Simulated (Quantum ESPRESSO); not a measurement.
# Angle-resolved view of the (110) face of bcc Li (6-atom slab), part 5 of 5

How far below the vacuum do the levels of the (110) face of bcc Li (6-atom slab) lie, and where along the normal do they sit?

Quantum ESPRESSO 7.5; DFT, PBEsol, plane waves, ultrasoft GBRV pseudopotentials, scalar-relativistic.

So far. Step 6 (Projected DOS and spectra): At the Fermi level the DOS is 2.89 states/eV a cell, and on the broadened curves Li 2p holds 88 % of the total there.

## 7. Bands by layer

The bands are solved at chosen points on the fixed potential, and their plane-wave coefficients give each state's share by layer.

Input file bands.in:

```
&control
  calculation = 'bands'
  prefix = 'pes'
  outdir = './tmp'
  pseudo_dir = './pp'
  verbosity = 'high'
/
&system
  ibrav = 0
  nat = 6
  ntyp = 1
  ecutwfc = 40.0
  ecutrho = 200.0
  occupations = 'smearing'
  nbnd = 18
  smearing = 'fd'
  degauss = 0.00367
/
&electrons
  conv_thr = 3.6e-08
  mixing_beta = 0.3
  electron_maxstep = 120
  mixing_mode = 'local-TF'
  diago_full_acc = .true.
/
ATOMIC_SPECIES
Li 6.9400 li_pbesol_v1.4.uspp.F.UPF
CELL_PARAMETERS angstrom
 3.039143030 0.000000000 0.000000000
 -4.052189690 2.865331400 0.000000000
 0.000000000 0.000000000 25.407250890
ATOMIC_POSITIONS crystal
Li 1.000000000 1.000000000 0.733080220
Li 1.000000000 0.500000000 0.642948050
Li 1.000000000 1.000000000 0.548833500
Li 1.000000000 0.500000000 0.451166500
Li 1.000000000 1.000000000 0.357051950
Li 1.000000000 0.500000000 0.266919780
K_POINTS crystal
40
 0.50000000 0.00000000 0.00000000 1
 0.45833333 0.00000000 0.00000000 1
 0.41666667 0.00000000 0.00000000 1
 0.37500000 0.00000000 0.00000000 1
 0.33333333 0.00000000 0.00000000 1
 0.29166667 0.00000000 0.00000000 1
 ! [... 32 more points ...]
 0.05000000 0.05000000 0.00000000 1
 0.02500000 0.02500000 0.00000000 1
```

The run is started by

```bash
$ OMP_NUM_THREADS=1 mpirun -n 4 pw.x -nk 4 -in bands.in > bands.out
```

Log:

```text
[banner, memory and clock lines left out]
Program PWSCF v.7.5 starts

          URL

     Atomic positions and unit cell read from directory:
     ./tmp/pes.save/

     Message from routine setup:
     using ibrav=0 with symmetry is DISCOURAGED, use correct ibrav instead

     G-vector sticks info

     bravais-lattice index     =            0
     lattice parameter (alat)  =       5.7431  a.u.
     unit-cell volume          =    1493.0704 (a.u.)^3
     number of atoms/cell      =            6
     number of atomic types    =            1
     number of electrons       =        18.00
     number of Kohn-Sham states=           18
     kinetic-energy cutoff     =      40.0000  Ry
     charge density cutoff     =     200.0000  Ry
     Exchange-correlation= SLA  PW   PSX  PSC
                           (   1   4  10   8   0   0   0)

     celldm(1)=   5.743148  celldm(2)=   0.000000  celldm(3)=   0.000000
     celldm(4)=   0.000000  celldm(5)=   0.000000  celldm(6)=   0.000000

     crystal axes: (cart. coord. in units of alat)
               a(1) = (   1.000000   0.000000   0.000000 )
               a(2) = (  -1.333333   0.942809   0.000000 )
               a(3) = (   0.000000   0.000000   8.360005 )

     reciprocal axes: (cart. coord. in units 2 pi/alat)
               b(1) = (  1.000000  1.414213 -0.000000 )
               b(2) = (  0.000000  1.060660  0.000000 )
               b(3) = (  0.000000 -0.000000  0.119617 )

     PseudoPot. # 1 for Li read from file:
     ./pp/li_pbesol_v1.4.uspp.F.UPF
     Pseudo is Ultrasoft, Zval =  3.0
     Generated by new atomic code, or converted to UPF format
     Using radial grid of  751 points,  5 beta functions with:
                l(1) =   0
                l(2) =   0
                l(3) =   0
                l(4) =   1
                l(5) =   1
     Q(r) pseudized with 10 coefficients,  rinner =    1.150   1.150   1.150

     atomic species   valence    mass     pseudopotential
     Li                3.00     6.94000     Li( 1.00)

      4 Sym. Ops., with inversion, found ( 2 have fractional translation)

                                    s                        frac. trans.

      isym =  1     identity

 cryst.   s( 1) = (     1          0          0      )
                  (     0          1          0      )
                  (     0          0          1      )

 cart.    s( 1) = (  1.0000000 -0.0000000  0.0000000 )
                  (  0.0000000  1.0000000  0.0000000 )
                  (  0.0000000  0.0000000  1.0000000 )

      isym =  2     180 deg rotation - cart. axis [0,0,1]

 cryst.   s( 2) = (    -1          0          0      )
                  (     0         -1          0      )
                  (     0          0          1      )

 cart.    s( 2) = ( -1.0000000  0.0000000  0.0000000 )
                  (  0.0000000 -1.0000000  0.0000000 )
                  (  0.0000000  0.0000000  1.0000000 )

      isym =  3     inversion

 cryst.   s( 3) = (    -1          0          0      )    f =(  0.0000000 )
                  (     0         -1          0      )       (  0.5000000 )
                  (     0          0         -1      )       (  0.0000000 )

 cart.    s( 3) = ( -1.0000000  0.0000000  0.0000000 )    f =( -0.6666665 )
                  (  0.0000000 -1.0000000  0.0000000 )       (  0.4714045 )
                  (  0.0000000  0.0000000 -1.0000000 )       (  0.0000000 )

      isym =  4     inv. 180 deg rotation - cart. axis [0,0,1]

 cryst.   s( 4) = (     1          0          0      )    f =( -0.0000000 )
                  (     0          1          0      )       (  0.5000000 )
                  (     0          0         -1      )       (  0.0000000 )

 cart.    s( 4) = (  1.0000000 -0.0000000  0.0000000 )    f =( -0.6666665 )
                  (  0.0000000  1.0000000  0.0000000 )       (  0.4714045 )
                  (  0.0000000  0.0000000 -1.0000000 )       (  0.0000000 )

   Cartesian axes

     site n.     atom                  positions (alat units)
         1        Li     tau(   1) = (  -0.3333330   0.9428090   6.1285543  )
         2        Li     tau(   2) = (   0.3333335   0.4714045   5.3750489  )
         3        Li     tau(   3) = (  -0.3333330   0.9428090   4.5882508  )
         4        Li     tau(   4) = (   0.3333335   0.4714045   3.7717542  )
         5        Li     tau(   5) = (  -0.3333330   0.9428090   2.9849561  )
         6        Li     tau(   6) = (   0.3333335   0.4714045   2.2314507  )

   Crystallographic axes

     site n.     atom                  positions (cryst. coord.)
         1        Li     tau(   1) = (  1.0000000  1.0000000  0.7330802  )
         2        Li     tau(   2) = (  1.0000000  0.5000000  0.6429480  )
         3        Li     tau(   3) = (  1.0000000  1.0000000  0.5488335  )
         4        Li     tau(   4) = (  1.0000000  0.5000000  0.4511665  )
         5        Li     tau(   5) = (  1.0000000  1.0000000  0.3570520  )
         6        Li     tau(   6) = (  1.0000000  0.5000000  0.2669198  )

     number of k points=    40  Fermi-Dirac smearing, width (Ry)=  0.0037
                       cart. coord. in units 2pi/alat
        k(    1) = (   0.5000000   0.7071066   0.0000000), wk =   0.0500000
        k(    2) = (   0.4583333   0.6481811   0.0000000), wk =   0.0500000
        k(    3) = (   0.4166667   0.5892555   0.0000000), wk =   0.0500000
        k(    4) = (   0.3750000   0.5303300   0.0000000), wk =   0.0500000
        k(    5) = (   0.3333333   0.4714044   0.0000000), wk =   0.0500000
        k(    6) = (   0.2916667   0.4124789   0.0000000), wk =   0.0500000
        k(    7) = (   0.2500000   0.3535533   0.0000000), wk =   0.0500000
        k(    8) = (   0.2083333   0.2946278   0.0000000), wk =   0.0500000
        k(    9) = (   0.1666667   0.2357022   0.0000000), wk =   0.0500000
        k(   10) = (   0.1250000   0.1767767   0.0000000), wk =   0.0500000
[...]
cryst. coord.
[...]
k(   36) = (   0.1250000   0.1250000   0.0000000), wk =   0.0500000
        k(   37) = (   0.1000000   0.1000000   0.0000000), wk =   0.0500000
        k(   38) = (   0.0750000   0.0750000   0.0000000), wk =   0.0500000
        k(   39) = (   0.0500000   0.0500000   0.0000000), wk =   0.0500000
        k(   40) = (   0.0250000   0.0250000   0.0000000), wk =   0.0500000

     Dense  grid:    71135 G-vectors     FFT dimensions: (  25,  48, 225)

     Smooth grid:    51163 G-vectors     FFT dimensions: (  24,  40, 200)

     Dynamical RAM for                 wfc:       1.75 MB

     Dynamical RAM for     wfc (w. buffer):       1.75 MB

     Dynamical RAM for           str. fact:       1.09 MB

     Dynamical RAM for           local pot:       0.00 MB

     Dynamical RAM for          nlocal pot:       5.26 MB

     Dynamical RAM for                qrad:       0.49 MB

     Dynamical RAM for          rho,v,vnew:       9.44 MB

     Dynamical RAM for           G-vectors:       4.46 MB

     Dynamical RAM for          h,s,v(r/c):       0.06 MB

     Dynamical RAM for          <psi|beta>:       0.01 MB

     Dynamical RAM for                 psi:       3.50 MB

     Dynamical RAM for                hpsi:       3.50 MB

     Dynamical RAM for                spsi:       3.50 MB

     Dynamical RAM for      wfcinit/wfcrot:       3.51 MB

     Dynamical RAM for           addusdens:      16.55 MB

     The potential is recalculated from file :
     ./tmp/pes.save/charge-density

     negative rho (up, down):  1.181E-06 0.000E+00
     Starting wfcs are   30 randomized atomic wfcs

     Band Structure Calculation
     Davidson diagonalization with overlap

     Computing kpt #:     1  of    10 on this pool

     Computing kpt #:     2  of    10 on this pool

     Computing kpt #:     3  of    10 on this pool

     Computing kpt #:     4  of    10 on this pool

     Computing kpt #:     5  of    10 on this pool
     c_bands:  1 eigenvalues not converged

     Computing kpt #:     6  of    10 on this pool

     Computing kpt #:     7  of    10 on this pool

     Computing kpt #:     8  of    10 on this pool

     Computing kpt #:     9  of    10 on this pool

     Computing kpt #:    10  of    10 on this pool

     ethr =  2.00E-10,  avg # of iterations = 68.0

     End of band structure calculation

          k = 0.5000 0.7071 0.0000 (  6428 PWs)   bands (ev):

   -47.2186 -47.2186 -46.8048 -46.7994 -46.7246 -46.7245  -0.5255  -0.2338
     0.4772   1.4334   2.2830   2.4311   2.7012   2.7723   3.2872   3.9142
     3.9368   4.4935

          k = 0.4583 0.6482 0.0000 (  6414 PWs)   bands (ev):

   -47.2187 -47.2187 -46.8049 -46.7996 -46.7247 -46.7247  -0.4418  -0.1502
     0.5607   1.5167   2.2880   2.4111   2.7000   2.7842   3.1069   3.4516
     3.5948   4.0192

          k = 0.4167 0.5893 0.0000 (  6384 PWs)   bands (ev):

   -47.2192 -47.2192 -46.8049 -46.8004 -46.7252 -46.7252  -0.1907   0.1007
     0.8111   1.7665   2.2553   2.2631   2.3450   2.3673   2.5260   2.5360
     3.0331   4.2664

          k = 0.3750 0.5303 0.0000 (  6386 PWs)   bands (ev):

   -47.2199 -47.2199 -46.8051 -46.8016 -46.7260 -46.7260   0.2275   0.5186
     1.0756   1.2176   1.2282   1.5653   1.9189   2.1793   2.1824   2.3114
     3.4474   4.6775

          k = 0.3333 0.4714 0.0000 (  6361 PWs)   bands (ev):

   -47.2210 -47.2210 -46.8055 -46.8033 -46.7272 -46.7272  -0.0467   0.1450
     0.6013   0.8126   1.1031   1.1725   1.7826   1.8114   2.2440   2.7639
     4.0263   4.7629

          k = 0.2917 0.4125 0.0000 (  6381 PWs)   bands (ev):

[...]
3.7044   4.0476

          k = 0.2500 0.3536 0.0000 (  6379 PWs)   bands (ev):

[...]
3.5779   4.4187

          k = 0.2083 0.2946 0.0000 (  6363 PWs)   bands (ev):

[...]
3.9723   4.5479

          k = 0.1667 0.2357 0.0000 (  6383 PWs)   bands (ev):

[...]
4.5923   4.8037

          k = 0.1250 0.1768 0.0000 (  6383 PWs)   bands (ev):

[...]
4.2724   6.0936

[...]
k = 0.1250 0.3094 0.0000 (  6378 PWs)   bands (ev):

[...]
4.2616   4.6028

          k = 0.1000 0.2475 0.0000 (  6373 PWs)   bands (ev):

[...]
4.3461   5.3964

          k = 0.0750 0.1856 0.0000 (  6385 PWs)   bands (ev):

[...]
-2.9078  -2.1354  -1.2012  -0.2334   0.2946   2.6781   2.7652   3.9563
     4.1894   5.9494

          k = 0.0500 0.1237 0.0000 (  6393 PWs)   bands (ev):

   -47.2308 -47.2308 -46.8181 -46.8110 -46.7368 -46.7368  -3.9997  -3.7350
    -3.1784  -2.4074  -1.4856  -0.5472  -0.0624   2.3357   2.5641   3.7829
     3.9576   5.9456

          k = 0.0250 0.0619 0.0000 (  6401 PWs)   bands (ev):

   -47.2316 -47.2316 -46.8192 -46.8115 -46.7376 -46.7375  -4.1627  -3.8967
    -3.3410  -2.5717  -1.6588  -0.7387  -0.2768   2.1281   2.4214   3.6834
     3.8008   5.7920

     XML data file, pseudopotentials, collected wavefunctions

                                        0.00s GPU  (     674 calls)
```

The job ended after 34 s (4 MPI ranks of Arm Neoverse V1, shared host; 2.3 min of CPU time).

A(k,E), total over k along the path and E. Zero: Fermi level.

Ten even steps from '0' (0.01 eV⁻¹) to '9' (6.26 eV⁻¹), each cell a mean:
```
235310000010000111100100000010
126210000010001110210100000100
124111000121001111222110000210
223212100211012211264121001111
322211222113342111243112222123
200211222112952221233111221127
000221111113342112212111111123
000121222123013223101211221121
000022111221002332000311111220
000022222220000110000221221210
000013212220000000000022112200
000002222300000000000023223100
000000333100000000000002332000
000000010000000000000000110000
000000000000000000000000000000
000000000000000000000000000000
000000000000000000000000000000
000000000000000000000000000000
000000000000000000000000000000
000000000000000000000000000000
000000000000000000000000000000
000000000000000000000000000000
```
Columns: k along the path (Å⁻¹) from 0 to 6.74 (not evenly spaced); rows upwards: E (eV) from -7.7 to 2.65.

A(k,E), top over k along the path and E. Zero: Fermi level.

Ten even steps from '_' (0.00 eV⁻¹) to '@' (2.09 eV⁻¹), each cell a mean:
```
::--++--..__________....______..::::..____..____________..__
..::**::..__________..______..::....::..__::__________..____
..::==..::..______..::..____......::::::::..::________::..__
::::==::..::..____::....__..--::....::**==..::..____::::....
--::..::..::::::::::..----==::......::==--....--::::--..::--
..____::....::--::....::@@++::::::..::----....::----....::##
______::::............----==::....::--..::..............::--
______..::..::::::..::--__..--::::--..__..::....::::....::..
________::::......::::::____::----::______--............--__
________::::::::::::::________....________::::..::::..--..__
________..--::..::--..______________________--::....::::____
__________::::::::--________________________..--::::--..____
____________------..__________________________::----::______
______________..________________________________....________
____________________________________________________________
____________________________________________________________
____________________________________________________________
____________________________________________________________
____________________________________________________________
____________________________________________________________
____________________________________________________________
____________________________________________________________
```
Columns: k along the path (Å⁻¹) from 0 to 6.74 (not evenly spaced); rows upwards: E (eV) from -7.7 to 2.65.

A(k,E), middle over k along the path and E. Zero: Fermi level.

Values in eV⁻¹, 12 rows by 16 columns, each cell a mean:
```
0.54 0.96 0.20 0.03 0.03 0.14 0.11 0.13 0.25 0.27 0.20 0.20 0.03 0.03 0.11 0.13
0.47 0.71 0.25 0.09 0.08 0.30 0.15 0.33 0.26 0.31 0.63 0.34 0.14 0.04 0.23 0.23
0.49 0.45 0.28 0.27 0.27 0.26 0.85 0.66 0.32 0.41 0.91 0.33 0.26 0.28 0.24 0.68
0.10 0.25 0.38 0.25 0.25 0.38 0.90 0.67 0.46 0.50 0.39 0.46 0.27 0.23 0.32 0.75
0.03 0.08 0.49 0.34 0.33 0.49 0.22 0.38 0.58 0.42 0.08 0.47 0.35 0.33 0.41 0.37
0.01 0.02 0.41 0.45 0.45 0.46 0.05 0.05 0.15 0.06 0.02 0.33 0.48 0.44 0.53 0.10
0.01 0.01 0.14 0.58 0.59 0.21 0.02 0.02 0.03 0.02 0.01 0.09 0.54 0.59 0.36 0.02
0.01 0.01 0.02 0.20 0.21 0.03 0.01 0.01 0.01 0.01 0.01 0.02 0.13 0.27 0.05 0.01
0.00 0.01 0.01 0.03 0.03 0.01 0.01 0.01 0.01 0.01 0.01 0.01 0.02 0.03 0.02 0.01
0.00 0.00 0.01 0.01 0.01 0.01 0.01 0.00 0.00 0.00 0.00 0.01 0.01 0.01 0.01 0.01
0.00 0.00 0.00 0.01 0.01 0.01 0.00 0.00 0.00 0.00 0.00 0.00 0.01 0.01 0.01 0.00
0.00 0.00 0.00 0.00 0.01 0.00 0.00 0.00 0.00 0.00 0.00 0.00 0.00 0.01 0.00 0.00
```
Columns: k along the path (Å⁻¹) from 0 to 6.74 (not evenly spaced); rows upwards: E (eV) from -7.7 to 2.65.

Peaks of A(k,E) at the labelled points: for each region the eleven nearest the zero at most, each over 6 % of that point's highest, and the highest may be left out; weight and spread sum the levels within three half widths or 0.3 eV, so near peaks share levels. Peaks of the spectral function:

```csv
point,weight on,E (eV),A (1/eV),weight near the peak,rms spread of levels (eV)
"(½,0)",total,0.3,2.258,2,0.146
"(½,0)",total,0.52,2.304,2,0.146
"(½,0)",total,1.26,1.895,1,0
"(½,0)",total,2.22,1.915,1,0
"(½,0)",top,0.52,0.905,0.721,0.142
"(½,0)",top,1.26,0.571,0.29,0
"(½,0)",top,2.22,0.607,0.315,0
"(½,0)",middle,0.26,0.81,0.558,0.116
"(½,0)",middle,1.26,0.752,0.419,0
"(½,0)",middle,2.22,0.701,0.371,0
Γ,total,-3.22,2.448,2,0.133
Γ,total,-2.62,2.008,2,0.278
Γ,total,-1.84,1.859,1,0
Γ,total,-0.94,1.824,1,0
Γ,total,-0.02,1.979,2,0.227
Γ,total,0.42,1.937,2,0.227
Γ,top,-3.18,0.914,0.997,0.321
Γ,top,-2.62,0.647,0.743,0.274
Γ,top,-1.84,0.626,0.336,0
Γ,top,-0.94,0.636,0.346,0
Γ,top,-0.02,0.833,0.808,0.227
Γ,top,0.42,0.732,0.808,0.227
Γ,middle,-3.42,0.911,0.629,0.11
Γ,middle,-2.62,0.711,0.513,0.246
Γ,middle,-1.86,0.604,0.328,0
Γ,middle,-0.94,0.544,0.306,0
Γ,middle,0,0.291,0.365,0.213
Γ,middle,0.42,0.443,0.365,0.213
"(0,½)",total,0.04,7.156,6,0.131
"(0,½)",top,0.06,2.373,2.012,0.132
"(0,½)",middle,0.04,2.415,1.976,0.127
"(½,½)",total,0.04,7.156,6,0.131
"(½,½)",top,0.06,2.373,2.012,0.132
"(½,½)",middle,0.04,2.415,1.976,0.127
"(½,−½)",total,0.04,7.156,6,0.131
"(½,−½)",top,0.06,2.373,2.012,0.132
"(½,−½)",middle,0.04,2.415,1.976,0.127
```

States with weight above 0.08 nearest the zero at (½,0) of the zone, within the window kept, -3.4 to 2.6 eV (levels that the program groups as degenerate share a row):

```csv
E (eV),"weight, total","weight, top","weight, middle"
0.25,1.00,0.28,0.45
0.55,1.00,0.45,0.11
1.26,1.00,0.29,0.42
2.21,1.00,0.32,0.37
```

States with weight above 0.08 nearest the zero at Γ of the zone, within the window kept, -3.4 to 2.6 eV (levels that the program groups as degenerate share a row):

```csv
E (eV),"weight, total","weight, top","weight, middle"
-3.44,1.00,0.25,0.49
-3.17,1.00,0.43,0.14
-2.62,1.00,0.31,0.38
-1.85,1.00,0.34,0.33
-0.94,1.00,0.35,0.31
-0.02,1.00,0.44,0.12
0.43,1.00,0.37,0.25
```

States with weight above 0.08 nearest the zero at (0,½) of the zone, within the window kept, -3.4 to 2.6 eV (levels that the program groups as degenerate share a row):

```csv
E (eV),"weight, total","weight, top","weight, middle"
-0.06,2.00,0.65,0.71
0.06,2.00,0.65,0.70
0.26,2.00,0.71,0.57
```

States with weight above 0.08 nearest the zero at (½,½) of the zone, within the window kept, -3.4 to 2.6 eV (levels that the program groups as degenerate share a row):

```csv
E (eV),"weight, total","weight, top","weight, middle"
-0.06,2.00,0.65,0.71
0.06,2.00,0.65,0.70
0.26,2.00,0.71,0.57
```

## 8. Outcome

```json
{
 "work function": "3.17 eV"
}
```

**Reading.** The Fermi level of the (110) face of bcc Li (6-atom slab) lies 3.17 eV below the vacuum. No level with weight over 0.3 between −3.0 and 2.7 eV at the labelled points has over 36 % of its weight in the top region and under 6 % in the middle, the test used here for a surface state; levels near these limits can still be surface states of a thicker slab. Small or evenly spaced maxima in the DOS and spectra can be ripples of the k-mesh or the slab's few quantum-well levels. The slab's own atoms span 11.8 Å, so bulk bands appear as a few quantum-well levels, and states of the two faces can mix.

[Logs are printed without paths, hosts, clocks, repeated set-up lines and the standing remarks that a program may print on its own settings, such as how far it seeks lower states.]

[Hosts, paths, dates, database ids (printed as entryN), source tags and the programs' standing remarks are cut or masked in the printed files.]

[Maps of the electrostatic potential energy from the unnamed code leave out the sawtooth potential of an applied field or a dipole correction, so their vacuum need not be flat; work functions include it.]
